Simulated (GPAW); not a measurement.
# Angle-resolved view of monolayer T-ZrS2, strain +5 %, part 2 of 3

Wanted: the bands by layer, the work function or ionisation potential, and valence spectra of monolayer T-ZrS2, strain +5 %.

GPAW 26.7.0; DFT, PBEsol, PAW datasets of GPAW, plane waves, scalar-relativistic.

So far, gap on the k-mesh (eV): step 2 (relaxation) 1.56.

## Step 3: Bands by layer

The main run: bands along the zone's path, the DOS and the planar potential.

Input file run.py:

```python
import json
import numpy as np
from ase import Atoms
from ase.parallel import paropen
from gpaw import GPAW, PW, FermiDirac, Mixer, MixerDif, setup_paths

setup_paths.insert(0, '.')
atoms = Atoms(['S', 'Zr', 'S'],
              cell=[[3.811499, 0.0, 0.0], [-1.905749, 3.300855, 0.0], [0.0, 0.0, 17.91564]],
              scaled_positions=[[0.333333, 0.666667, 0.57569], [-0.0, -0.0, 0.5], [0.666667, 0.333333, 0.42431]],
              pbc=(True, True, True))
params = dict(mode=PW(420),
              xc='PBEsol',
              kpts={'size': (12, 12, 1), 'gamma': True},
              occupations=FermiDirac(0.02),
              nbands=-8,
              maxiter=200,
              txt='gs.txt',
              mixer=Mixer(0.05, 8, 80))
atoms.calc = calc = GPAW(**params)
atoms.get_potential_energy()
ef = calc.get_fermi_level()
nk, ns = len(calc.get_ibz_k_points()), calc.get_number_of_spins()
out = dict(free=atoms.get_potential_energy(force_consistent=True), ef=ef, nel=calc.get_number_of_electrons(), cell=atoms.cell[:], frac=atoms.get_scaled_positions(wrap=False),
           eig=[[calc.get_eigenvalues(k, s) for k in range(nk)] for s in range(ns)], forces=atoms.get_forces(apply_constraint=False))
out['v'] = calc.get_electrostatic_potential().mean(axis=(0, 1))
out['site_potential'] = calc.get_atomic_electrostatic_potentials()
dos = calc.dos(shift_fermi_level=False)
e = ef + np.arange(-30, 12, 0.05)
out['e'], out['dos'] = e - ef, dos.raw_dos(e, width=0.12)
kpts = [[0.333333, 0.333333, 0.0], [0.316667, 0.316667, 0.0], [0.3, 0.3, 0.0], [0.283333, 0.283333, 0.0], ..., [0.35, 0.3, 0.0]]  # list cut here
bands = calc.fixed_density(kpts=kpts, symmetry='off', txt='bands.txt', convergence={'bands': -2})
out['band_e'] = [[bands.get_eigenvalues(k, s) for k in range(len(kpts))] for s in range(ns)]
bands.write('bands.gpw', mode='all')
with paropen('out.json', 'w') as f:
    json.dump(out, f, default=lambda a: a.tolist())
```

The run is started by

```
> gpaw-setup -f PBEsol S > setup.log
> gpaw-setup -f PBEsol Zr > setup.log
> OMP_NUM_THREADS=1 mpirun -n 2 gpaw python run.py > run.log
```

Numbers of over 12 decimals in the logs are rounded to 6 here.

What it wrote:

```text
__  _  _
 | _ |_)|_||  |
 |__||  | ||/\| - 26.7.0

units:  Angstrom and eV
cores:  2
OpenMP: True

Versions:

Paths:
        _gpaw.cpython-312-x86_64-linux-gnu.so

Git-hashes:

OMP_NUM_THREADS: 1

Environment variables:
  GPAW_CPUPY:          False
  GPAW_DEBUG:          False
  GPAW_MPI_BACKEND:    cgpaw
  GPAW_MPI_OPTIONS:    None
  GPAW_NO_C_EXTENSION: False
  GPAW_NO_GPU_MPI:     False
  GPAW_TRACE:          False
  GPAW_USE_GPUS:       False

Input parameters:
  mode=PW(ecut=420.0),
  kpts=MonkhorstPack(size=(12, 12, 1), gamma=True),
  maxiter=200,
  mixer=Pulay(name='pulay', nmaxold=8, beta=0.05, weight=80, sigma=0.015, g_ss=None),
  nbands=-8,
  occupations=Occupations(name='fermi-dirac', width=0.02, fixmagmom=False),
  xc=XC(name='PBEsol')

Diagonalizing LCAO Hamiltonian
Converting LCAO to pw mode

         S

       Zr
             S

Atoms  # Å, Bohr magnetons
|   | symbol |         x |        y |         z |    initial magnetic moments |
|---|--------|-----------|----------|-----------|-----------------------------|
| 0 |      S | -0.000002 | 2.200571 | 10.313855 | ( 0.0000,  0.0000,  0.0000) |
| 1 |     Zr |  0.000000 | 0.000000 |  8.957820 | ( 0.0000,  0.0000,  0.0000) |
| 2 |      S |  1.905752 | 1.100284 |  7.601785 | ( 0.0000,  0.0000,  0.0000) |

Unit cell  # Å
| periodic |         x |        y |         z |   lengths |     angles |
|----------|-----------|----------|-----------|-----------|------------|
|      yes |  3.811499 | 0.000000 |  0.000000 |  3.811499 |  90.000000 |
|      yes | -1.905749 | 3.300855 |  0.000000 |  3.811499 |  90.000000 |
|      yes |  0.000000 | 0.000000 | 17.915640 | 17.915640 | 119.999993 |

Number of symmetries: 2
Symmetry operations  # r_c * U_cc + t_c -> r_c
|   | kind |            matrix            |
|---|------|------------------------------|
| 0 |  E   |  1, 0, 0,  0, 1, 0,  0, 0, 1 |
| 1 |  i   | -1, 0, 0,  0,-1, 0,  0, 0,-1 |

BZ-sampling:
  Number of BZ points: 144
  Number of IBZ points: 74

  Monkhorst-Pack size: [12, 12, 1]
  Monkhorst-Pack shift: [0.041667, 0.041667, 0.0]

K-points  # in reciprocal-cell coordinates
|     |                                coordinates |     weight |
|-----|--------------------------------------------|------------|
|   0 | ( -0.00000000,  -0.00000000,   0.00000000) | 0.00694444 |
|   1 | ( -0.00000000,   0.08333333,   0.00000000) | 0.01388889 |
|   2 | ( -0.00000000,   0.16666667,   0.00000000) | 0.01388889 |
|   3 | ( -0.00000000,   0.25000000,   0.00000000) | 0.01388889 |
|   4 | ( -0.00000000,   0.33333333,   0.00000000) | 0.01388889 |
|   5 | ( -0.00000000,   0.41666667,   0.00000000) | 0.01388889 |
|   6 | ( -0.00000000,   0.50000000,   0.00000000) | 0.00694444 |
|   7 | (  0.08333333,  -0.41666667,   0.00000000) | 0.01388889 |
|   8 | (  0.08333333,  -0.33333333,   0.00000000) | 0.01388889 |
|   9 | (  0.08333333,  -0.25000000,   0.00000000) | 0.01388889 |
| ... |                                            |            |
|  73 | (  0.50000000,   0.50000000,   0.00000000) | 0.00694444 |

Plane wave coefficients: 4445
Cutoff: 420.0 eV

Spin-components: 1 (collinear spins)
Bands:           20
Projectors:      16
Spin-degeneracy: 2
Datatype:        complex128

  Storage: CPU
  Wave functions: 104_547_200 bytes (52_273_600 per core)
  Projectors: 120_229_280 bytes (60_114_640 per core)

Parallelization:
  kpt:    2
  domain: 1
  band:   1

Density:
  Valence electrons: 24.0
  Components: 1
  Grid points: [20 20 90]
  Charge: 0.0  # |e|

Potential:
  Grid points: [20 20 90]

species:
  S:
    name:    Sulfur
    Z:       16.0
    valence: 6
    core:    10
    charge:  0.0  # [|e|]
    compensation charges:
      type: gauss
      rc: 0.24  # [Å]
      lmax: 2
    cutoffs:
      filter: 1.77  # [Å]
      core: 1.66  # [Å]
    projectors
    | kind |    occ | energy [eV] | rcut [Å] |
    |------|--------|-------------|----------|
    |   3s |  2.000 |     -17.192 |    0.974 |
    |   3p |  4.000 |      -6.978 |    0.979 |
    |    s |        |      10.020 |    0.974 |
    |    p |        |      20.234 |    0.979 |
    |    d |        |       0.000 |    0.900 |

    Using partial waves for S as LCAO basis

  Zr:
    name:    Zirconium
    Z:       40.0
    valence: 12
    core:    28
    charge:  0.0  # [|e|]
    compensation charges:
      type: gauss
      rc: 0.40  # [Å]
      lmax: 2
    cutoffs:
      filter: 2.39  # [Å]
      core: 1.59  # [Å]
    projectors
    | kind |    occ | energy [eV] | rcut [Å] |
    |------|--------|-------------|----------|
    |   4s |  2.000 |     -54.429 |    1.323 |
    |   5s |  2.000 |      -4.463 |    1.323 |
    |   4p |  6.000 |     -32.434 |    1.334 |
    |   5p |  0.000 |      -1.454 |    1.334 |
    |   4d |  2.000 |      -3.613 |    1.244 |
    |    d |        |      23.598 |    1.244 |

    Using partial waves for Zr as LCAO basis

Reference energy: -119518.249540  # eV

eigensolver:
  PPCG
  Converge bands: occupied
  niter=2

density mixing:
  Pulay-Mixer
  Linear mixing parameters: 0.05
  Old densities: 8
  Fourier metric: weight=80, sigma=0.015

occupation numbers:
  Fermi-Dirac:
    width: 0.0200  # eV

poisson solver:
  ecut: 3360.0  # eV

xc functional:
  name: PBEsol with 2 nearest neighbor stencil

Initialization done in: 3.592 s

convergence criteria:
- Maximum [total energy] change in last 3 cyles: 0.0005 eV / valence electron
- Maximum integral of absolute [dens]ity change: 0.0001 electrons / valence electron
- Maximum integral of absolute [eigenst]ate change: 4e-08 eV^2 / valence electron
maximum number of iterations: 200

SCF iterations
|iter     |     time |      energy | eigst |  dens |
|---------|----------|-------------|-------|-------|
|iter:   1|          |  -22.002799 | +0.31 |       |
|iter:   2|          |  -21.818987 | -1.40 | -1.01 |
|iter:   3|          |  -21.214633 | -1.15 | -1.07 |
|iter:   4|          |  -21.190626 | -2.40 | -1.38 |
|iter:   5|          |  -21.168383 | -2.10 | -1.45 |
|iter:   6|          |  -21.167700 | -3.18 | -1.72 |
|iter:   7|          |  -21.166546c| -3.39 | -2.12 |
|iter:   8|          |  -21.166685c| -4.16 | -2.86 |
|iter:   9|          |  -21.166510c| -4.13 | -2.89 |
|iter:  10|          |  -21.166491c| -5.58 | -3.21 |
|iter:  11|          |  -21.166474c| -5.35 | -3.33 |
|iter:  12|          |  -21.166474c| -6.16 | -3.85 |
|iter:  13|          |  -21.166474c| -7.55c| -4.52c|

Converged in 13 steps
SCF loop duration: 48.652 s (3.742 s/step)
Energy contributions relative to reference atoms: (reference = -119518.249540)

Energy contributions:
  Kinetic:          11.658126
  Coulomb:         -16.241901
  Zero:              0.269893
  External:          0.000000
  Xc:              -16.852592
  Entropy:          -0.000000
  Spinorbit:         0.000000
  ----------------------------
  Free energy:     -21.166474
  Extrapolated:    -21.166474

dipole moment: (-6.968391, -12.069604, 0.000005)  # |e|*Ang

Fermi level: -2.539
Eigenvalues  # (at kpt = [-0.000, -0.000, 0.000])
| band index |      eig [eV] | occ [0-2] |
|------------|---------------|-----------|
|          0 |       -51.994 |     2.000 |
|        ... |               |           |
|          4 |       -15.320 |     2.000 |
|          5 |       -14.054 |     2.000 |
|          6 |        -6.479 |     2.000 |
|          7 |        -5.931 |     2.000 |
|          8 |        -5.931 |     2.000 |
|          9 |        -3.638 |     2.000 |
|         10 |        -3.192 |     2.000 |
|         11 |        -3.192 |     2.000 |
|         12 |        -1.535 |     0.000 |
|         13 |        -1.535 |     0.000 |
|         14 |        -0.297 |     0.000 |
|         15 |         2.318 |     0.000 |
|         16 |         2.318 |     0.000 |
|         17 |         2.436 |     0.000 |
|         18 |         2.885 |     0.000 |
|         19 |         3.611 |     0.000 |

Gap: 1.562 eV
Transition (v -> c):
  (s=0, k=0, n=11, [-0.00, -0.00, 0.00]) -> (s=0, k=73, n=12, [0.50, 0.50, 0.00])
Direct/indirect transitions are different
Direct gap: 1.656 eV
Transition at: (s=0, k=0, n=11, [-0.00, -0.00, 0.00])

Forces  # eV/Ang
|        x |        y |        z |
|----------|----------|----------|
| -0.00000 |  0.00001 |  0.01131 |  # S    0
|  0.00000 |  0.00000 |  0.00000 |  # Zr   1
|  0.00000 | -0.00001 | -0.01131 |  # S    2

Force computation time: 0.320  # s

timing:  # [seconds]
  Total:  109.384  # ━━━━━━━━━━━━━━━━━━━━━━━━━━━━━━━━━━━━━━━━━━━━━━━━━━━━━━━━
  Init:     3.182  # ━╸
  SCF:     48.652  # ━━━━━━━━━━━━━━━━━━━━━━━━━
  Forces:   0.320  #

Max RSS: 376.762  # MiB
```

Wall time 1.9 min (2 MPI ranks of Intel Xeon at 2.80GHz (Skylake/Cascade Lake), shared host).

This step gave:

- free energy: -21.17 eV
- Fermi energy: -2.539 eV
- gap on the k-mesh: 1.562 eV
- ionisation potential, upper face: 6.654 eV
- upper vacuum level less the lowest empty level (Kohn–Sham affinity): 5.092 eV
- ionisation potential, lower face: 6.654 eV

A(k,E), total over k along the path and E. Zero: valence-band maximum.

Values in eV⁻¹, 12 rows by 16 columns, each cell a mean:
```
0.44 0.68 0.88 1.26 1.18 0.65 0.27 0.42 0.90 0.97 0.61 0.24 0.19 0.22 0.39 0.42
1.47 1.30 1.09 0.99 0.91 0.71 0.51 0.60 0.85 1.05 1.29 1.38 1.36 1.34 1.37 1.47
1.05 1.30 1.54 1.59 1.52 1.14 0.88 0.98 1.22 1.06 0.72 0.59 0.59 0.75 1.07 1.04
0.30 0.25 0.25 0.31 0.49 1.07 1.52 1.33 0.86 0.79 0.81 0.83 0.84 0.71 0.38 0.31
0.13 0.14 0.23 0.50 0.65 0.65 1.21 0.86 0.62 0.59 0.32 0.21 0.20 0.17 0.14 0.13
0.59 0.89 0.91 0.81 1.31 2.04 1.59 1.91 1.71 1.27 1.38 1.41 1.38 1.07 0.83 0.58
2.17 1.89 1.80 1.61 1.05 0.36 0.27 0.29 0.72 1.06 1.18 1.46 1.57 2.08 2.16 2.19
1.86 1.73 1.86 2.15 2.04 1.83 1.73 1.77 1.93 2.08 1.94 1.68 1.62 1.41 1.51 1.84
0.95 1.04 0.89 0.64 0.66 0.84 0.92 0.89 0.75 0.71 0.90 0.89 0.78 0.86 1.02 0.96
0.10 0.11 0.10 0.09 0.09 0.09 0.10 0.10 0.09 0.09 0.11 0.19 0.29 0.23 0.14 0.10
0.04 0.04 0.04 0.04 0.04 0.04 0.04 0.04 0.04 0.04 0.04 0.05 0.05 0.05 0.05 0.04
0.02 0.02 0.02 0.02 0.02 0.02 0.02 0.02 0.02 0.02 0.02 0.03 0.03 0.03 0.03 0.02
```
Columns: k along the path (Å⁻¹) from 0 to 2.60; rows upwards: E (eV) from -7.05 to 4.88.

A(k,E), top over k along the path and E. Zero: valence-band maximum.

Ten even steps from '0' (0.00 eV⁻¹) to '9' (0.98 eV⁻¹), each cell a mean:
```
011223454321012333210000000110
000000111000000011000000000000
110001111100000111111000000011
222221112233333222221111111222
111223332111111121100000000111
111111122332122222111111122111
000000000011111111111222110000
000000000000100000000000000000
000000122113432112100000000000
000133333589899643343111110000
234321124542223433345666644332
985434444200000132122334455689
235665431000000013444555577532
244444543333333334555666543442
975566656655455665543211123469
122221111112221111123211123321
000000000000000000000122221000
000000000000000000000000000000
000000000000000000000000000000
000000000000000000000000000000
000000000000000000000000000000
000000000000000000000000000000
```
Columns: k along the path (Å⁻¹) from 0 to 2.60; rows upwards: E (eV) from -7.05 to 4.88.

A(k,E), middle over k along the path and E. Zero: valence-band maximum.

Ten even steps from '0' (0.01 eV⁻¹) to '9' (1.56 eV⁻¹), each cell a mean:
```
112222443210001222321000000111
000001111000000011100000000000
332223321000000011233333322233
778874222211111123467899999877
223445543211111243211111112222
332212235665556532221111122333
000000000123432111111111110000
000000000000000000000000000000
000000001001110000000000000000
000011111232223211111000000000
011100011111111111111222221110
443211111000000010011111222344
112332210000000001222222333211
112223333333333333333322211211
433334455655555555421100011234
011110011112221111122110011110
000000000000000000000111110000
000000000000000000000000000000
000000000000000000000000000000
000000000000000000000000000000
000000000000000000000000000000
000000000000000000000000000000
```
Columns: k along the path (Å⁻¹) from 0 to 2.60; rows upwards: E (eV) from -7.05 to 4.88.

(Continued in part 3 of 3.)

[Logs are printed without paths, hosts, clocks, repeated set-up lines and the standing remarks that a program may print on its own settings, such as how far it seeks lower states.]

[Hosts, paths, dates, database ids (printed as entryN), source tags and the programs' standing remarks are cut or masked in the printed files.]

[Maps of the electrostatic potential energy from the unnamed code leave out the sawtooth potential of an applied field or a dipole correction, so their vacuum need not be flat; work functions include it.]
